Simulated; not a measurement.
# Charge state 0 of Ag_Al in AlN (P6_3mc), part 2 of 2

Aim: the structure, spin and electronic states of Ag_Al in AlN (P6_3mc) with charge 0. The model is a cell of 72 host atoms with 1 Al taken out and 1 Ag put in.

Plane-wave PAW DFT, r2SCAN; relaxation and single points of a defect supercell.

So far: The starting structure; Relaxing the atoms, r2SCAN.

### 2. Relaxing the atoms, r2SCAN (continued)

Level of this step: plane-wave PAW DFT, r2SCAN; relaxation of all atoms of a defect supercell; PAW set soft_1.

Step by step:

```tsv
step	energy less that of the first step (eV)	largest force component (eV/Å)
1	0.0000	5.9646
2	-3.0997	2.0988
3	-3.9700	0.3231
4	-3.9879	0.1751
5	-3.9952	0.0317
6	-3.9955	0.0103
```

The atoms that moved most (Å, from the sites as typed, ahead of the random displacement, the mean shift of all atoms taken out):

```tsv
atom	dx	dy	dz	length
N43	0.030	0.262	-0.074	0.274
N11	-0.211	-0.156	-0.075	0.273
N40	-0.001	0.001	0.222	0.222
N35	0.168	-0.098	-0.075	0.209
Ag34	-0.058	0.034	-0.031	0.075
Al33	0.012	-0.007	-0.049	0.051
Al45	0.006	0.036	0.028	0.046
Al13	-0.028	-0.023	0.028	0.046
```

The largest force component ends at 0.0103 eV/Å, within the tolerance of 0.02 eV/Å. The energy fell by 4.00 eV, counted from the randomly displaced start.

Neighbours of Ag34 at the end:

```tsv
atom	distance (Å)
N43	2.119
N11	2.119
N35	2.151
N40	2.154
N36	3.031
Al41	3.063
Al9	3.064
Al42	3.072
Al10	3.072
Al13	3.118
Al45	3.118
Al33	3.131
```

### 3. Levels and charges at this geometry

The relaxed structure is kept and the sampling changed to a 2×2×2 shifted mesh. This run also reports how far each state near the gap is spread, and the spin density at the nuclei.

The sampling is now a 2×2×2 shifted mesh.

The input, q0_M2.point/input.yaml:

```yaml
crystal:
  checkpoint: "../q0_M2.relax.run"
  host: checkpoint
basis:
  ecutwfc: 500
  xc_grid: 2
hamiltonian:
  xc: r2scan
  pseudopotentials: { kind: paw, paw: { folder: soft_1 } }
kpoints:
  mp_grid: { grid: [2, 2, 2], shift: [0.5, 0.5, 0.5] }
magnetization:
  spin_polarized: true
  initial_magnetization: 2
  spin_locking: { lock_magnetization: hard }
scf:
  occupations: { method: fermi_dirac, width: 0.01 }
  max_iter: 60
output:
  forces: true
  eigenvalues: true
  charged_corrections:
    epsilon: [4.49, 4.49, 4.72]
    static_epsilon: [8.15, 8.15, 9.65]
    defect_position: [0.444444, 0.555556, 0.499602]
  eigenstates: { localisation: true }
  populations: true
  efg: {}
  band_densities: [{ bands: [v1, v1] }, { bands: [c1, c1] }]
  write_density: true
  write_potential: true
  volumetric_format: npy
checkpoint:
  read: "../q0_M2.relax.run"
  write: "../q0_M2.point.run"
  compress: false
  write_wavefunctions: false
  write_every: 100000
```

On the command line:

```bash
$ dft run input.yaml --threads 4 --pin off --max-ram 15073MiB --backend cpu --events-out ev --progress --plain --runs-dir out
```

Numbers of over 12 decimals in the logs are rounded to 6 here.

Output:

```text
[...]
crystal.checkpoint: the structure is that of <dir>, a `relax` run, at its step 6: its result, under r2scan at a charge of 0 e; 72 atoms read, 0 with a starting moment; crystal.structure_sha256 for this input is
Ag: output.efg is read without spin–orbit coupling, which moves field gradients at and beside such atoms by some per cent and up to a factor of two; PAW files take it under magnetization.noncollinear and magnetization.spin_orbit
[...]
Crystal: 72 atoms, lattice volume = 748.907 Å³
Basis set: ecut = 500 eV, 18913 PW (Γ), exchange–correlation on 144×144×150 points (8 copies of the dense FFT grid, shifted against one another)
Bands: 225, of which v1, the nominal top of the filled ones, is band 152 counted from 1 (151 counted from 0)
Symmetry: 1 space group operations
[...]
k-points: 4 of 8 (time reversal used)
[...]
Stability of the state it starts from, as read at its close in the collinear treatment: not read, because the mixer in use, unlike msr1, does not test its closes by its own steps (another_mixer); its run was given moments
Starting moments: Σ|m| = 2 μB on 72 of 72 sites; this step starts from the density that it was given
[...]
SCF iter   1: F=—  HF=-40480.661482 eV  |F-HF|=—  |Δ(HF+E_count)|=         —  Δρ=1.36e-3 (↑7.69e-4 ↓1.36e-3)  dr2=2.38e-2  dr2_τ=4.57e-4  dr2_m=2.72e-3  M=2.000 μB ∫|m|=2.179 μB  β_m=1.20  ethr=8.38e-6  ⟨swp⟩=9.1  Hψ=12845  notcnv=0
[...]
spin=Collinear: Kerker preconditioning applied to the charge; magnetization (m = ρ↑ − ρ↓) channel mixes plain (no charge-response kernel on spin).
SCF iter   2: F=—  HF=-40480.668937 eV  |F-HF|=—  |Δ(HF+E_count)|=   7.45e-3  Δρ=3.06e-3 (↑6.17e-4 ↓3.06e-3)  dr2=1.19e-1  dr2_τ=1.25e-3  dr2_m=1.31e-2  M=2.000 μB ∫|m|=2.158 μB  β_m=1.20  ethr=7.83e-6  ⟨swp⟩=2.1  Hψ=3476  notcnv=0  defer=127  κ⁻¹=1.0e0(r=1)
[...]
SCF iter  23: F=-40480.669577 eV  HF=-40480.669577 eV  |F-HF|=7.36e-9  |Δ(HF+E_count)|=   3.14e-8  Δρ=1.16e-6 (↑1.14e-6 ↓1.16e-6)  dr2=2.26e-8  dr2_τ=3.40e-10  dr2_m=1.04e-9  M=2.000 μB ∫|m|=2.147 μB  ethr=2.85e-11  ⟨swp⟩=6.2  Hψ=7824  notcnv=0
SCF 1 converged in 23 iterations: F = -40480.669577 eV  dr2 = 2.26e-8
[...]
this state was not tested for a lower state beside it, because the mixer in use, unlike msr1, does not test its closes by its own steps (another_mixer; see scf.mixing.algorithm and scf.lower_state_search)
SCF converged after 23 iterations
Magnetization: 2.0000 μB (153.0000 up, 151.0000 down)
Absolute magnetization: 2.1502 μB (∫|ρ↑−ρ↓|, with the PAW one-centre terms)
[...]
Per-site moments (μB) at R_I (Å): [(3.238440807485201e-5, 0.775505), (0.000270434, 0.749576), (0.0013079, 0.775222), [... 69 left out ...]
Free energy (F): -40480.669577 eV
[...]
Internal energy: -40480.668119 eV  (E = F + TS)
E sigma→0 (E₀):  -40480.668848 eV
Entropy (-TS):   -0.001458 eV (-0.020 meV/atom)
Fermi energy:    8.260710 (↑ 10.125709, ↓ 8.260710) eV
[...]
--- Forces (eV/Å), atoms counted from 1 ---
  atom   1  Al     0.09353366    -0.01308617    -0.03747847
  atom   2  Al     0.28280953    -0.16783791     0.19522833
  [... 6 atoms left out ...]
  atom   9  Al     0.02374418     0.04757272    -0.18941489
  [... 1 atom left out ...]
  atom  11  N     -0.22779144     0.33362741    -0.15614730
  [... 1 atom left out ...]
  atom  13  Al     0.07942874     0.06756483     0.02269977
  [... 20 atoms left out ...]
  atom  34  Ag     0.25644776    -0.14394090     0.16108345
  atom  35  N      0.19918079    -0.12112894     0.07785361
  atom  36  N     -0.09403705     0.05506832     0.04139193
  [... 3 atoms left out ...]
  atom  40  N      0.01763181    -0.01792560     0.08229715
  atom  41  Al    -0.02912525    -0.04031862    -0.17201952
  [... 1 atom left out ...]
  atom  43  N     -0.41680414     0.03359699    -0.16667517
  [... 1 atom left out ...]
  atom  45  Al    -0.02019304    -0.09934555     0.02018135
  [... 27 atoms left out ...]
  max |Σ_I F_I| component: 8.93e-3 eV/Å
--- PAW observables at the nuclei: V_zz in 10²¹ V/m², potentials from the cell's mean, atoms counted from 1 ---
  [... 16 lines on atoms farther from the defect left out ...]
  atom   9  Al V_zz =    +0.712871   η = 0.1981   by run symmetry: allowed
            electrostatic potential = -1231.155205 V   contact ρ = 10108.204440 e/Å³   contact ρ_s (e/Å³): all electrons -0.036791, valence -0.036149
  [... 2 lines on atoms farther from the defect left out ...]
  atom  11  N  V_zz =    +4.380973   η = 0.1085   by run symmetry: allowed
[...]
atom  13  Al V_zz =    +0.934178   η = 0.3365   by run symmetry: allowed
[...]
atom  34  Ag V_zz =    +9.463105   η = 0.5463   by run symmetry: allowed
[...]
atom  35  N  V_zz =    +5.081292   η = 0.0446   by run symmetry: allowed
[...]
atom  36  N  V_zz =    +0.359292   η = 0.7460   by run symmetry: allowed
[...]
atom  40  N  V_zz =    +5.922872   η = 0.0192   by run symmetry: allowed
[...]
atom  41  Al V_zz =    +0.713080   η = 0.1998   by run symmetry: allowed
[...]
atom  43  N  V_zz =    +4.241775   η = 0.1048   by run symmetry: allowed
[...]
atom  45  Al V_zz =    +0.936828   η = 0.3340   by run symmetry: allowed
[...]
--- Band table (eV; the first three rows and the last of 8) ---
[...]
[... further k-points left out ...]
--- Löwdin populations: 72 sites ---
  site symbol       q [e]    m [muB]
     0     Al      1.8616    -0.0000
     1     Al      1.8803    -0.0108
  [... 6 atoms left out ...]
     8     Al      1.8826    -0.0054
  [... 1 atom left out ...]
    10      N      6.0211     0.3079
  [... 1 atom left out ...]
    12     Al      1.8787    -0.0085
  [... 20 atoms left out ...]
    33     Ag     17.9157     0.3600
    34      N      5.9885     0.3737
    35      N      6.0581     0.0344
  [... 3 atoms left out ...]
    39      N      5.9625     0.4152
    40     Al      1.8829    -0.0053
  [... 1 atom left out ...]
    42      N      6.0243     0.3003
  [... 1 atom left out ...]
    44     Al      1.8786    -0.0085
  [... 27 atoms left out ...]
  spilling = 0.008159 (of n_electrons = 304.000000)
--- Band densities, each state counted as filled ---
  window                                       electrons  max residual (eV)  cut levels
  bands: [v1, v1]                    1.000000 + 1.000000             2.6e-6           0
  bands: [c1, c1]                    1.000000 + 1.000000             1.3e-4           0
```

Run time: 6.1 min. Hardware: 4 threads of Arm Neoverse V1, shared host; peak memory 4.7 GiB; 23 min of CPU time.

In the SCF lines HF is the Harris–Foulkes energy and dr2 the Hartree energy of the density residual, in eV; the loop may stop once dr2 is under the threshold and the program's other checks hold. Hψ counts applications of the Hamiltonian.

Under r2SCAN at a 2×2×2 shifted mesh the largest force component on this structure is 0.42 eV/Å, so it isn't at rest in these settings.

States next to the filling edge at the first k-point, on the run's own zero (eigenstates.tsv). The participation number counts the atoms that a state is spread over, of 72; bands count from 0.

```tsv
spin	band	energy (eV)	occupation	participation	largest share on	share
down	145	6.668	1.00	36.8	N43	0.08
down	146	6.710	1.00	42.6	N44	0.04
down	147	6.783	1.00	33.6	N43	0.07
down	148	6.845	1.00	34.6	N35	0.07
down	149	6.888	1.00	42.3	N11	0.05
down	150	7.859	1.00	5.9	Ag34	0.27
down	151	8.332	0.00	6.4	N35	0.26
down	152	8.466	0.00	5.9	N40	0.29
down	153	13.140	0.00	66.4	Al61	0.03
down	154	13.183	0.00	64.6	Al53	0.02
down	155	13.238	0.00	64.3	Ag34	0.03
up	147	6.692	1.00	39.7	N36	0.05
up	148	6.790	1.00	38.4	N28	0.05
up	149	6.840	1.00	41.9	N67	0.04
up	150	7.264	1.00	7.2	Ag34	0.26
up	151	7.547	1.00	7.8	Ag34	0.22
up	152	7.613	1.00	8.1	Ag34	0.24
up	153	13.087	0.00	47.2	Ag34	0.07
up	154	13.132	0.00	65.5	Al61	0.03
up	155	13.184	0.00	64.6	Al38	0.03
up	156	13.381	0.00	61.9	Al18	0.03
up	157	13.475	0.00	62.6	Al61	0.03
```

Under r2SCAN at the first k-point of a 2×2×2 shifted mesh, the highest filled state is spin down, spread over 6 of 72 atoms, and the lowest empty one, 0.47 eV above it, is spin down, spread over 6 of 72 atoms.

Löwdin populations of the atoms near the centre, and their excess over far atoms of the same element, which can also hold differences between inequivalent host sites (the log counts sites from 0):

```tsv
atom	distance from the centre (Å)	electrons	excess
Ag34	0.07	17.916	-
N35	2.10	5.989	-0.080
N40	2.12	5.963	-0.106
N43	2.16	6.024	-0.044
N11	2.16	6.021	-0.047
N36	3.06	6.058	-0.010
Al41	3.10	1.883	0.021
Al9	3.11	1.883	0.021
```

The largest moments in the atoms' spheres: Ag34 0.39, N40 0.28, N35 0.25, N11 0.20, N43 0.20, N51 0.05 μB.

Isotropic hyperfine couplings from the contact spin densities (Fermi contact term with core polarisation, no dipolar part), the largest:

```tsv
atom	isotope	distance from the centre (Å)	contact spin density (e/Å³)	A (MHz)
Ag34	107Ag	0.07	-4.48	60.3
N40	14N	2.12	0.508	12.2
N35	14N	2.10	0.367	8.8
Al37	27Al	3.12	-0.0769	-6.6
Al2	27Al	3.15	-0.0768	-6.6
Al45	27Al	3.11	-0.0755	-6.5
Al13	27Al	3.11	-0.0747	-6.5
Al66	27Al	3.15	-0.0747	-6.5
N11	14N	2.16	0.262	6.3
N43	14N	2.16	0.252	6.0
```

Spin density in the ac plane at fractional y = 0.556, through the centre, with atoms of Al and N and Ag within 0.45 Å of it.

Ten even steps from '_' (0.00 e/Å³) to '@' (0.50 e/Å³), each cell a mean:
```
____________________________________________________
____________________________________________________
____________________________________________________
____________________________________________________
____________________..::..__________________________
____________________::##++..________________________
____________________..++--__________________________
____________________::@@##..________________________
____________________..::::__________________________
____________________________________________________
____________________..++--__________________________
__________________..==%%**::________________________
____________________--**++..________________________
____________________::==::__________________________
______________________....__________________________
____________________________________________________
____________________________________________________
____________________________________________________
______________________..____________________________
____________________________________________________
____________________________________________________
____________________________________________________
____________________________________________________
____________________________________________________
```
Columns run along a (9.3 Å), rows up along c (10.0 Å). Atoms in or near the plane, at fractional coordinates: Al at (0.11, 0.50), N at (0.11, 0.19), Al at (0.11, 0.00), N at (0.11, 0.69), Ag at (0.44, 0.50), N at (0.44, 0.19), Al at (0.44, 0.00), N at (0.44, 0.71), Al at (0.78, 0.50), N at (0.78, 0.19), Al at (0.78, 0.00), N at (0.78, 0.69).

Electrostatic potential energy in the ac plane at fractional y = 0.556, through the centre, with atoms of Al and N and Ag within 0.45 Å of it. With pseudopotentials it is smooth inside the atoms' cores, unlike the true potential.

Values in eV, 13 rows by 16 columns, each cell a mean:
```
  1  -1  -2   3   9   5  -2   0  -1   9   8  -2   1  -3   6   9
  9   6   7   9  10  10   7   6   9  10  10   8   6   8  10  10
  8   9   9   7   3   6   6   2   8   4   4   9   9   9   5   3
  3 -23 -21   4   2   5 -19 -32  -4   3   3  -4 -27 -11   4   1
  7 -16 -13   8   9  10   0  -7   7  10  10   1 -19  -5   9   9
  3  -1  -2   5  10   5 -10 -13  -1  10   9   0  -1  -2   7  10
 -3   7   4   0   9  -3 -14  -7 -12   9   8  -3   9   0   4   9
  6  -1   0   8  11   7  -6  -9   3  10  10   4  -1   2   9  10
  9  10  10   9   8   9  10  10  10   8   9  10  10  10   8   7
  6  -3  -1   5   0   5   1  -6   5   1   1   5  -5   3   3  -1
  3 -30 -27   5   6   7 -19 -32  -3   6   6  -6 -33 -16   7   6
  8  -3  -2   9  10   9   1  -4   6  10  10   5  -6   2  10  10
 -2   3   2   0   9   3  -1   5  -3   8   7  -3   6  -2   5   9
```
Columns run along a (9.3 Å; values clipped at the 3rd and 97th percentile), rows up along c (10.0 Å). Atoms in or near the plane, at fractional coordinates: Al at (0.11, 0.50), N at (0.11, 0.19), Al at (0.11, 0.00), N at (0.11, 0.69), Ag at (0.44, 0.50), N at (0.44, 0.19), Al at (0.44, 0.00), N at (0.44, 0.71), Al at (0.78, 0.50), N at (0.78, 0.19), Al at (0.78, 0.00), N at (0.78, 0.69).

Valence density in the ac plane at fractional y = 0.556, through the centre, with atoms of Al and N and Ag within 0.45 Å of it. It is the smooth field of the valence electrons, not physical close to the nuclei.

Ten steps, logarithmic in the rise over the least value, from '0' (0 e/Å³) to '9' (19 e/Å³), each cell a mean:
```
21000122210001222210001222
21001122211001222210001222
10000111110000111110001111
00000001000000001000000011
01111100012222100011111000
13443210124553210123432100
24565311135665211235653211
24665310124554210245654211
13554210012332100134543100
12232100013332100012321000
01111000136774200001111000
10000111258996311110001111
21000111258986311210001222
21001111135653212211001222
10000111111221111110001111
00000000000000000000000011
01111100011111000011111000
13343210123443100123432100
24565311135654211235654211
24665310135664211245664211
13554210124543100134543100
12332100012322100012321000
01111000001111000011111000
10000111110000111110001111
```
Columns run along a (9.3 Å), rows up along c (10.0 Å). Atoms in or near the plane, at fractional coordinates: Al at (0.11, 0.50), N at (0.11, 0.19), Al at (0.11, 0.00), N at (0.11, 0.69), Ag at (0.44, 0.50), N at (0.44, 0.19), Al at (0.44, 0.00), N at (0.44, 0.71), Al at (0.78, 0.50), N at (0.78, 0.19), Al at (0.78, 0.00), N at (0.78, 0.69).

From the caveats of place-levels on the r2SCAN run of this state at a 2×2×2 shifted mesh, each cut to its opening words:

- charge 0 (2 μB): its displacements don't fall off away from the defect: farther atoms stand 0.01 Å off the host's places
- charge 0 (2 μB): flagged: stability check not made

### 4. What came out

```json
{"charge": "0", "total moment": "2.00 μB, locked in the input", "energy gained in the first finished relaxation of this state as set up": "4.00 eV, from the randomly displaced start", "largest displacement from the ideal sites": "0.27 Å", "neighbours of Ag34": "N 2.12, N 2.12, N 2.15, N 2.15, N 3.03, Al 3.06, Al 3.06, Al 3.07, Al 3.07, Al 3.12, Al 3.12 Å", "move of Ag34 off its site": "0.07 Å", "highest filled state at the first k-point": "spin down, spread over 6 of 72 atoms", "lowest empty state at the first k-point": "0.47 eV above it, spin down, spread over 6 of 72 atoms", "largest moment in an atom's sphere": "0.39 μB on Ag34"}
```

What this shows: At charge 0 the cell relaxes by 4.00 eV from its start (a figure that depends in part on that start) in its first finished relaxation; after the last one (r2SCAN) atoms stand up to 0.27 Å from the ideal sites; at the first k-point the highest filled state is spread over 6 of 72 atoms and the lowest empty one lies 0.47 eV above it. place-levels (r2SCAN) holds charge 0 at 2 μB (lowest) and 0 μB (0.33 eV over the lowest), and puts (+1/0) at 0.62 eV and (0/−1) at 1.44 eV above the valence top, with a gap of 4.88 eV. The energy fell by 3.995 eV from the randomly displaced start; against the sites as typed, N43 ends farthest off, by 0.27 Å, once the mean shift is taken out. What this leaves open: r2SCAN makes the gap too small and tends to spread out bound carriers; spin–orbit coupling, which can matter with heavy atoms, is left out; force components of up to 0.42 eV/Å remain in a run at the final settings.

[Logs are printed without paths, hosts, clocks, repeated set-up lines and the standing remarks that a program may print on its own settings, such as how far it seeks lower states.]

[Hosts, paths, dates, database ids (printed as entryN), source tags and the programs' standing remarks are cut or masked in the printed files.]

[A defect's name tells the site on which it was built; relaxed atoms can leave that site.]

[For some hosts the program warned that the k-mesh of the response run may be too coarse for force constants and the static dielectric constant; such warnings are not shown here.]
